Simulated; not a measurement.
## I_N in Si3N4 (P6_3/m), charge 0

One charge state (0) of a substitutional impurity in Si3N4 (P6_3/m), run in a cell of 126 host atoms with 1 N taken out and 1 I put in.

Method: plane-wave PAW DFT, PBEsol; relaxation and single points of a defect supercell.

## 1. The starting structure

The cell holds 126 atoms: 54 Si, 71 N and 1 I. Its edges and angles: a = 13.206 Å, b = 13.206 Å, c = 8.731 Å, α = 90.0°, β = 90.0°, γ = 120.0°. It derives from Si3N4 (space group P6_3/m). Nearest the centre at fractional (0.576, 0.453, 0.583): I83 at 0.00 Å, Si101 at 1.74 Å, Si59 at 1.74 Å, Si56 at 1.74 Å, N62 at 2.78 Å, N123 at 2.82 Å, N81 at 2.82 Å, N116 at 2.82 Å.

Screening for the image-charge correction: ε∞ = (4.29, 4.29, 4.37), ε0 = (8.29, 8.29, 8.25), from a response run on this crystal (DFPT, PBEsol) at that run's own cell.

The cell's shortest repeat is 8.7 Å.

## 2. Relaxation, PBEsol

Random displacements of about 0.05 Å break the site symmetry at the start, so that the relaxation can reach a distorted minimum if there is one. Forces are taken at one point at (¼, ¼, ¼).

Contents of q0.relax/input.yaml:

```yaml
crystal:
  lattice:
    - [11.43668588, 6.60297367, 0.0]
    - [-11.43668588, 6.60297367, 0.0]
    - [0.0, 0.0, 2.91025578]
  atoms:
    - { symbol: Si, position: [0.01950046, 0.80655545, 0.75] }
    - { symbol: Si, position: [0.3528338, 0.47322211, 0.75] }
    - { symbol: Si, position: [0.68616713, 0.13988878, 0.75] }
    - { symbol: Si, position: [0.21294502, 0.01950046, 0.25] }
    - { symbol: Si, position: [0.54627835, 0.68616713, 0.25] }
    - { symbol: Si, position: [0.87961168, 0.3528338, 0.25] }
    - { symbol: Si, position: [0.13988878, 0.45372165, 0.25] }
    - { symbol: Si, position: [0.47322211, 0.12038832, 0.25] }
    - { symbol: Si, position: [0.80655545, 0.78705498, 0.25] }
    - { symbol: Si, position: [0.19344455, 0.21294502, 0.75] }
    - { symbol: Si, position: [0.52677789, 0.87961168, 0.75] }
    - { symbol: Si, position: [0.86011122, 0.54627835, 0.75] }
    - { symbol: Si, position: [0.12038832, 0.6471662, 0.75] }
    - { symbol: Si, position: [0.45372165, 0.31383287, 0.75] }
    - { symbol: Si, position: [0.78705498, 0.98049954, 0.75] }
    - { symbol: Si, position: [0.31383287, 0.86011122, 0.25] }
    - { symbol: Si, position: [0.6471662, 0.52677789, 0.25] }
    - { symbol: Si, position: [0.98049954, 0.19344455, 0.25] }
    - { symbol: "N", position: [0.0, 0.66666667, 0.75] }
    - { symbol: "N", position: [0.33333333, 0.33333333, 0.75] }
    - { symbol: "N", position: [0.66666667, 0.0, 0.75] }
    - { symbol: "N", position: [0.0, 0.33333333, 0.25] }
    - { symbol: "N", position: [0.33333333, 0.0, 0.25] }
    - { symbol: "N", position: [0.66666667, 0.66666667, 0.25] }
    - { symbol: "N", position: [0.21345843, 0.45653274, 0.75] }
    - { symbol: "N", position: [0.54679176, 0.12319941, 0.75] }
    - { symbol: "N", position: [0.8801251, 0.78986608, 0.75] }
    - { symbol: "N", position: [0.09025902, 0.8801251, 0.25] }
    - { symbol: "N", position: [0.42359235, 0.54679176, 0.25] }
    - { symbol: "N", position: [0.75692569, 0.21345843, 0.25] }
    - { symbol: "N", position: [0.12319941, 0.57640765, 0.25] }
    - { symbol: "N", position: [0.45653274, 0.24307431, 0.25] }
    - { symbol: "N", position: [0.78986608, 0.90974098, 0.25] }
    - { symbol: "N", position: [0.21013392, 0.09025902, 0.75] }
    - { symbol: "N", position: [0.54346726, 0.75692569, 0.75] }
    - { symbol: "N", position: [0.87680059, 0.42359235, 0.75] }
    - { symbol: "N", position: [0.1198749, 0.21013392, 0.25] }
    - { symbol: "N", position: [0.45320824, 0.87680059, 0.25] }
    - { symbol: "N", position: [0.78654157, 0.54346726, 0.25] }
    - { symbol: "N", position: [0.24307431, 0.78654157, 0.75] }
    - { symbol: "N", position: [0.57640765, 0.45320824, 0.75] }
    - { symbol: "N", position: [0.90974098, 0.1198749, 0.75] }
  supercell: [1, 1, 3]
  defects: [{ substitution: { at: 82, symbol: I } }]
basis:
  ecutwfc: 420
  xc_grid: 2
hamiltonian:
  xc: pbesol
  pseudopotentials: { kind: paw, paw: { folder: soft_1 }, xc_functional: pbe }
kpoints:
  mp_grid: { grid: [1, 1, 1], shift: [0.25, 0.25, 0.25] }
scf:
  occupations: { method: fixed }
  max_iter: 100
output:
  forces: true
  charged_corrections: { epsilon: [4.29, 4.29, 4.37], static_epsilon: [8.29, 8.29, 8.25] }
relax:
  f_tol: 0.02
  max_steps: 80
  random_displacement: { amplitude: 0.05, seed: 1760 }
checkpoint:
  write: "../q0.relax.run"
  compress: false
  write_wavefunctions: true
  write_every: 100000
```

Run with:

```sh
> dft run input.yaml --threads 4 --pin off --max-ram 15073MiB --backend cpu --events-out ev --progress --plain --runs-dir out
```

Numbers of over 12 decimals in the logs are rounded to 6 here.

The log of the run:

```text
[... repeated set-up lines and file paths are left out, and long positions are rounded to six places ...]
Engine: dft, aarch64-unknown-linux-gnu
Pseudopotentials: kind: paw
Pseudopotential: Si, paw, valence charge 4, recommended cutoff 420 eV (normal), soft_1/Si.paw
Pseudopotential: N, paw, valence charge 5, recommended cutoff 420 eV (normal), soft_1/N.paw
Pseudopotential: I, paw, valence charge 17, recommended cutoff 420 eV (normal), soft_1/I.paw
Functional definition: PBEsol
  exchange = pbesol_x
  correlation = pbesol_c
Crystal: 126 atoms, lattice volume = 1318.628 Å³
Basis set: ecut = 420 eV, 25805 PW (Γ), exchange–correlation on 180×180×120 points (8 copies of the dense FFT grid, shifted against one another)
Bands: 420, of which v1, the nominal top of the filled ones, is band 294 counted from 1 (293 counted from 0)
Symmetry: 1 space group operations
k-points: 1
Non-local potential: Si, projectors of the file, l = 0: 2, l = 1: 2, l = 2: 1
Non-local potential: N, projectors of the file, l = 0: 2, l = 1: 2, l = 2: 1
Non-local potential: I, projectors of the file, l = 0: 2, l = 1: 2, l = 2: 2, l = 3: 1
PAW form: soft (Blöchl's): semilocal exchange-correlation on the pseudo side does not see the compensation charge
PAW frozen core: Si, regenerated for the run's functional, and the local potential with it (the file was generated under x = pbe(κ = 0.804, μ = 0.219515), c = pbe(β = 0.066725))
PAW frozen core: N, regenerated for the run's functional, and the local potential with it (the file was generated under x = pbe(κ = 0.804, μ = 0.219515), c = pbe(β = 0.066725))
PAW frozen core: I, regenerated for the run's functional, and the local potential with it (the file was generated under x = pbe(κ = 0.804, μ = 0.219515), c = pbe(β = 0.066725))
PAW one-centre angular grid: Si, 110 points (default); XC on 64 Gauss nodes
PAW one-centre angular grid: N, 110 points (default); XC on 64 Gauss nodes
PAW one-centre angular grid: I, 590 points (default); XC on 64 Gauss nodes
Initial density: superposition of atomic densities (chi_scale 0.1, normalization cell, long waves kept (reshape's long-wave potential 0.12 eV rms))
Initial wavefunctions: pseudopotential atomic-orbital guess
Functional: x = pbesol(κ = 0.804, μ = 0.123457), c = pbesol(β = 0.046)
SCF iter   1: F=—  HF=-68072.312422 eV  |F-HF|=—  |Δ(HF+E_count)|=         —  Δρ=1.48e-1  dr2=3.02e2  ethr=3.10e-3  ⟨swp⟩=7.0  Hψ=1666  notcnv=0  defer=123
preconditioner: auto → Resta (q_TF=auto, 2.385 Å⁻¹)  ε∞=3.6  [insulator: Δε(μ)=0.659 eV  Ē_g=15.366 eV  n_scr=282 (ndim 8)  ℏωp=24.6 eV  f_vac=0.010  ε∞_Penn≈3.6]
SCF iter   2: F=—  HF=-67980.639357 eV  |F-HF|=—  |Δ(HF+E_count)|=    9.17e1  Δρ=4.88e-2  dr2=1.84e1  ethr=3.10e-3  ⟨swp⟩=5.0  Hψ=944  notcnv=0  defer=124
SCF iter   3: F=—  HF=-67977.037168 eV  |F-HF|=—  |Δ(HF+E_count)|=    3.60e0  Δρ=2.35e-2  dr2=4.16e0  ethr=3.10e-3  ⟨swp⟩=3.0  Hψ=434  notcnv=0  defer=124
SCF iter   4: F=—  HF=-67976.402058 eV  |F-HF|=—  |Δ(HF+E_count)|=   6.35e-1  Δρ=2.81e-3  dr2=1.16e-1  ethr=7.07e-4  ⟨swp⟩=4.0  Hψ=592  notcnv=0  defer=124
SCF iter   5: F=—  HF=-67976.416910 eV  |F-HF|=—  |Δ(HF+E_count)|=   1.49e-2  Δρ=1.41e-3  dr2=3.00e-2  ethr=1.97e-5  ⟨swp⟩=4.0  Hψ=601  notcnv=0  defer=124
SCF iter   6: F=—  HF=-67976.426944 eV  |F-HF|=—  |Δ(HF+E_count)|=   1.00e-2  Δρ=4.18e-4  dr2=4.01e-3  ethr=5.09e-6  ⟨swp⟩=3.0  Hψ=591  notcnv=0  defer=124
SCF iter   7: F=—  HF=-67976.429256 eV  |F-HF|=—  |Δ(HF+E_count)|=   2.31e-3  Δρ=1.72e-4  dr2=5.92e-4  ethr=6.82e-7  ⟨swp⟩=3.0  Hψ=719  notcnv=0  defer=124
SCF iter   8: F=—  HF=-67976.429980 eV  |F-HF|=—  |Δ(HF+E_count)|=   7.25e-4  Δρ=1.08e-4  dr2=1.74e-4  ethr=1.01e-7  ⟨swp⟩=3.0  Hψ=588  notcnv=0  defer=124
SCF iter   9: F=—  HF=-67976.430067 eV  |F-HF|=—  |Δ(HF+E_count)|=   8.67e-5  Δρ=3.18e-5  dr2=1.60e-5  ethr=2.96e-8  ⟨swp⟩=3.0  Hψ=585  notcnv=0  defer=124
SCF iter  10: F=-67976.430073 eV  HF=-67976.430072 eV  |F-HF|=1.28e-6  |Δ(HF+E_count)|=   4.56e-6  Δρ=9.32e-6  dr2=1.27e-6  ethr=1.70e-9  ⟨swp⟩=7.0  Hψ=1519  notcnv=0
SCF 1 converged in 10 iterations: F = -67976.430073 eV  dr2 = 1.27e-6
  greatest PAW one-centre occupation: 1.001 electrons in one spin orbital (limit 2), on the I atom at site 82 (counted from 0), in its partial waves of l = 2
relax step   1: F+E_penalty+E_count = -67976.43007287 eV  Δ(F+E_penalty+E_count) = +0.000e0 eV  max|allowed force component| = 3.981e1 eV/Å  Δτ_max = 0.0000 Å  (10 SCF iters, dr2 threshold 1.00e-5 eV, accepted)
[... the SCF cycles and remarks between the steps are left out from here to the last step ...]
relax step   2: F+E_penalty+E_count = -67991.52058316 eV  Δ(F+E_penalty+E_count) = -1.509e1 eV  max|allowed force component| = 1.864e1 eV/Å  Δτ_max = 0.1949 Å  (7 SCF iters, dr2 threshold 1.00e-4 eV, accepted)
relax step   3: F+E_penalty+E_count = -67999.79394938 eV  Δ(F+E_penalty+E_count) = -8.273e0 eV  max|allowed force component| = 8.527e0 eV/Å  Δτ_max = 0.1928 Å  (8 SCF iters, dr2 threshold 1.00e-4 eV, accepted)
relax step   4: F+E_penalty+E_count = -68004.08075463 eV  Δ(F+E_penalty+E_count) = -4.287e0 eV  max|allowed force component| = 3.860e0 eV/Å  Δτ_max = 0.1948 Å  (7 SCF iters, dr2 threshold 1.00e-4 eV, accepted)
relax step   5: F+E_penalty+E_count = -68005.92734134 eV  Δ(F+E_penalty+E_count) = -1.847e0 eV  max|allowed force component| = 1.438e0 eV/Å  Δτ_max = 0.1982 Å  (8 SCF iters, dr2 threshold 1.00e-4 eV, accepted)
relax step   6: F+E_penalty+E_count = -68006.44905296 eV  Δ(F+E_penalty+E_count) = -5.217e-1 eV  max|allowed force component| = 8.572e-1 eV/Å  Δτ_max = 0.2000 Å  (7 SCF iters, dr2 threshold 1.00e-4 eV, accepted)
relax step   7: F+E_penalty+E_count = -68006.63248639 eV  Δ(F+E_penalty+E_count) = -1.834e-1 eV  max|allowed force component| = 7.933e-1 eV/Å  Δτ_max = 0.1294 Å  (7 SCF iters, dr2 threshold 1.00e-4 eV, accepted)
relax step   8: F+E_penalty+E_count = -68006.84916016 eV  Δ(F+E_penalty+E_count) = -2.167e-1 eV  max|allowed force component| = 1.447e0 eV/Å  Δτ_max = 0.1380 Å  (7 SCF iters, dr2 threshold 1.00e-4 eV, accepted)
relax step   9: F+E_penalty+E_count = -68007.01571595 eV  Δ(F+E_penalty+E_count) = -1.666e-1 eV  max|allowed force component| = 2.559e0 eV/Å  Δτ_max = 0.1999 Å  (5 SCF iters, dr2 threshold 1.00e-4 eV, accepted)
relax step  10: F+E_penalty+E_count = -68007.30953073 eV  Δ(F+E_penalty+E_count) = -2.938e-1 eV  max|allowed force component| = 6.418e-1 eV/Å  Δτ_max = 0.1954 Å  (5 SCF iters, dr2 threshold 1.00e-4 eV, accepted)
relax step  11: F+E_penalty+E_count = -68007.30621884 eV  Δ(F+E_penalty+E_count) = +3.312e-3 eV  max|allowed force component| = 6.824e-1 eV/Å  Δτ_max = 0.1464 Å  (6 SCF iters, dr2 threshold 2.59e-5 eV, rejected (line search))
relax step  12: F+E_penalty+E_count = -68007.39172930 eV  Δ(F+E_penalty+E_count) = -8.220e-2 eV  max|allowed force component| = 1.617e-1 eV/Å  Δτ_max = 0.0705 Å  (8 SCF iters, accepted)
relax step  13: F+E_penalty+E_count = -68007.38629959 eV  Δ(F+E_penalty+E_count) = +5.430e-3 eV  max|allowed force component| = 4.137e-1 eV/Å  Δτ_max = 0.1000 Å  (7 SCF iters, dr2 threshold 1.64e-6 eV, rejected (line search))
relax step  14: F+E_penalty+E_count = -68007.40400319 eV  Δ(F+E_penalty+E_count) = -1.227e-2 eV  max|allowed force component| = 6.188e-2 eV/Å  Δτ_max = 0.0488 Å  (7 SCF iters, accepted)
relax step  15: F+E_penalty+E_count = -68007.40540243 eV  Δ(F+E_penalty+E_count) = -1.399e-3 eV  max|allowed force component| = 4.506e-2 eV/Å  Δτ_max = 0.0147 Å  (6 SCF iters, accepted)
relax step  16: F+E_penalty+E_count = -68007.40601200 eV  Δ(F+E_penalty+E_count) = -6.096e-4 eV  max|allowed force component| = 3.012e-2 eV/Å  Δτ_max = 0.0072 Å  (6 SCF iters, accepted)
relax step  17: F+E_penalty+E_count = -68007.40620059 eV  Δ(F+E_penalty+E_count) = -1.886e-4 eV  max|allowed force component| = 2.501e-2 eV/Å  Δτ_max = 0.0049 Å  (5 SCF iters, dr2 threshold 4.06e-7 eV, accepted)
SCF iter   1: F=—  HF=-68007.407013 eV  |F-HF|=—  |Δ(HF+E_count)|=         —  Δρ=7.30e-5  dr2=5.61e-5  ethr=1.37e-7  ⟨swp⟩=5.0  Hψ=807  notcnv=0  defer=124
SCF iter   2: F=—  HF=-68007.406281 eV  |F-HF|=—  |Δ(HF+E_count)|=   7.33e-4  Δρ=3.83e-5  dr2=1.45e-5  ethr=9.54e-9  ⟨swp⟩=2.0  Hψ=501  notcnv=0  defer=124
SCF iter   3: F=—  HF=-68007.406277 eV  |F-HF|=—  |Δ(HF+E_count)|=   4.15e-6  Δρ=1.08e-5  dr2=1.27e-6  ethr=2.46e-9  ⟨swp⟩=2.0  Hψ=519  notcnv=0  defer=124
SCF iter   4: F=-68007.406276 eV  HF=-68007.406276 eV  |F-HF|=8.77e-9  |Δ(HF+E_count)|=   2.77e-7  Δρ=2.69e-6  dr2=7.40e-8  ethr=1.70e-11  ⟨swp⟩=4.0  Hψ=1586  notcnv=0
SCF 18 converged in 4 iterations: F = -68007.406276 eV  dr2 = 7.40e-8
relax step  18: F+E_penalty+E_count = -68007.40627623 eV  Δ(F+E_penalty+E_count) = -7.565e-5 eV  max|allowed force component| = 4.672e-3 eV/Å  Δτ_max = 0.0041 Å  (4 SCF iters, accepted)
NSCF: frozen V_eff on 1 k-points
the band table was solved once a step of the walk had ended and its energy, with any forces and stress, was formed, with the checks that follow a solve (2191 applications of the Hamiltonian). They found nothing against the state; [...]
SCF converged after 4 iterations
Free energy (F): -68007.406276 eV
Harris-Foulkes:  -68007.406276 eV  (|F-HF|=8.77e-9)
Internal energy: -68007.406276 eV  (E = F + TS)
E sigma→0 (E₀):  -68007.406276 eV
Fermi energy:    10.780533 eV
--- Per-component energies (eV) ---
  E_band       = 278.582321
  E_kinetic    = 12020.142025
  E_local      = -19916.336037  (includes V_loc(G=0)·N_el)
  E_nonlocal   = 3765.851581
  E_hartree    = 7252.810918
  E_xc         = -7436.659738
  E_vxc        = -8186.167263  (∫ρ·V_xc dr)
  E_paw        = -40378.843311  (= ΣΔE_a)
  E_vpaw       = -1910.592055  (= ΣTr[D̂ρ^β])
  E_aug_tail   = 0.061329  (compensation charges beyond the density's cutoff)
  E_ewald      = -23318.544472
  E_core_change = 4.111430  (= ΣΔE_core)
  E_smearing   = -0.000000  (= −TS)
  E_closure    = -0.000000  (closes the sum)
  Σ components = -68007.406276   (vs F -68007.406276, Δ=0.00e0)
--- Forces (eV/Å), atoms counted from 1 ---
  atom   1  Si    -0.00042194     0.00003213    -0.00039555
  atom   2  Si    -0.00090047     0.00115623     0.00165983
  [... 53 atoms left out ...]
  atom  56  Si     0.00107191    -0.00181648    -0.00078466
  [... 2 atoms left out ...]
  atom  59  Si     0.00345068    -0.00319661    -0.00148343
  [... 2 atoms left out ...]
  atom  62  N     -0.00293028    -0.00097658    -0.00041173
  [... 3 atoms left out ...]
  atom  66  N     -0.00194033     0.00059640    -0.00153618
  [... 7 atoms left out ...]
  atom  74  N      0.00087054     0.00284926    -0.00057745
  [... 6 atoms left out ...]
  atom  81  N      0.00124510     0.00114224    -0.00132833
  [... 1 atom left out ...]
  atom  83  I     -0.00326859     0.00196428    -0.00005900
  [... 17 atoms left out ...]
  atom 101  Si    -0.00054587    -0.00288548    -0.00386149
  [... 14 atoms left out ...]
  atom 116  N      0.00159171     0.00058018     0.00095594
  [... 6 atoms left out ...]
  atom 123  N      0.00198129    -0.00059700     0.00265538
  [... 3 atoms left out ...]
  max |Σ_I F_I| component: 7.14e-5 eV/Å
--- Band table (eV) ---
  k-point 0: bands = ["-36.3293", "-36.3109", "-36.2466", "-36.1791", [... 412 left out ...] "17.3525", "17.3727", "17.3956", "17.4300"]
--- Relaxed structure (18 steps of the walk, 16 accepted, 0 SCFs on fresh bases) ---
  F+E_penalty+E_count = -68007.40627623 eV   max|allowed force component| = 4.672e-3 eV/Å
  atoms:
    - { symbol: Si, position: [0.020799, 0.809873, 0.250258] }
    - { symbol: Si, position: [0.352579, 0.471300, 0.250324] }
    [... 53 atoms left out ...]
    - { symbol: Si, position: [0.384088, 0.244840, 0.587833] }
    [... 2 atoms left out ...]
    - { symbol: Si, position: [0.681245, 0.558774, 0.347867] }
    [... 2 atoms left out ...]
    - { symbol: N, position: [0.318033, 0.326620, 0.584570] }
    [... 3 atoms left out ...]
    - { symbol: N, position: [0.670106, 0.674499, 0.422678] }
    [... 7 atoms left out ...]
    - { symbol: N, position: [0.428725, 0.217877, 0.411587] }
    [... 6 atoms left out ...]
    - { symbol: N, position: [0.803075, 0.555565, 0.418714] }
    [... 1 atom left out ...]
    - { symbol: I, position: [0.592609, 0.410570, 0.573909] }
    [... 17 atoms left out ...]
    - { symbol: Si, position: [0.664124, 0.540981, 0.784836] }
    [... 14 atoms left out ...]
    - { symbol: N, position: [0.433910, 0.223235, 0.763415] }
    [... 6 atoms left out ...]
    - { symbol: N, position: [0.801909, 0.559523, 0.755068] }
    [... 3 atoms left out ...]
```

Run time: 8.5 min. Hardware: 4 threads of Arm Neoverse V1, shared host; peak memory 3.1 GiB; 33 min of CPU time.

Step by step:

```csv
step,energy less that of the first step (eV),largest force component (eV/Å)
1,0.0000,39.8087
2,-15.0905,18.6363
3,-23.3639,8.5273
4,-27.6507,3.8604
5,-29.4973,1.4380
6,-30.0190,0.8572
7,-30.2024,0.7933
8,-30.4191,1.4470
9,-30.5856,2.5592
10,-30.8795,0.6418
11,-30.8761,0.6824
12,-30.9617,0.1617
13,-30.9562,0.4137
14,-30.9739,0.0619
15,-30.9753,0.0451
16,-30.9759,0.0301
17,-30.9761,0.0250
18,-30.9762,0.0047
```

Relaxation steps 11, 13 were tried and not accepted.

The atoms that moved most (Å, from the sites as typed, ahead of the random displacement, the mean shift of all atoms taken out):

```csv
atom,dx,dy,dz,length
Si56,-0.010,-0.915,0.038,0.915
Si59,0.022,0.437,-0.602,0.744
I83,0.671,-0.174,-0.084,0.698
Si101,0.029,0.207,0.303,0.368
N74,-0.032,-0.349,-0.046,0.354
N116,-0.034,-0.280,0.116,0.304
Si17,0.087,0.126,0.184,0.239
N76,0.047,0.212,0.016,0.217
```

The largest force component ends at 0.0047 eV/Å, within the tolerance of 0.02 eV/Å. The energy fell by 30.98 eV, counted from the randomly displaced start.

Neighbours of I83 at the end:

```csv
atom,distance (Å)
Si101,2.371
Si56,2.522
Si59,2.609
N74,2.768
N81,2.812
N116,2.840
N41,2.905
N123,2.928
```

Among the atoms that came to bonding distance: Si59–Si17 2.15 Å (from 2.91); Si56–Si52 2.53 Å (from 3.00); Si56–N76 1.97 Å (from 3.09).

[end of part 1 of 2]

[Logs are printed without paths, hosts, clocks, repeated set-up lines and the standing remarks that a program may print on its own settings, such as how far it seeks lower states.]

[Hosts, paths, dates, database ids (printed as entryN), source tags and the programs' standing remarks are cut or masked in the printed files.]

[A defect's name tells the site on which it was built; relaxed atoms can leave that site.]

[For some hosts the program warned that the k-mesh of the response run may be too coarse for force constants and the static dielectric constant; such warnings are not shown here.]
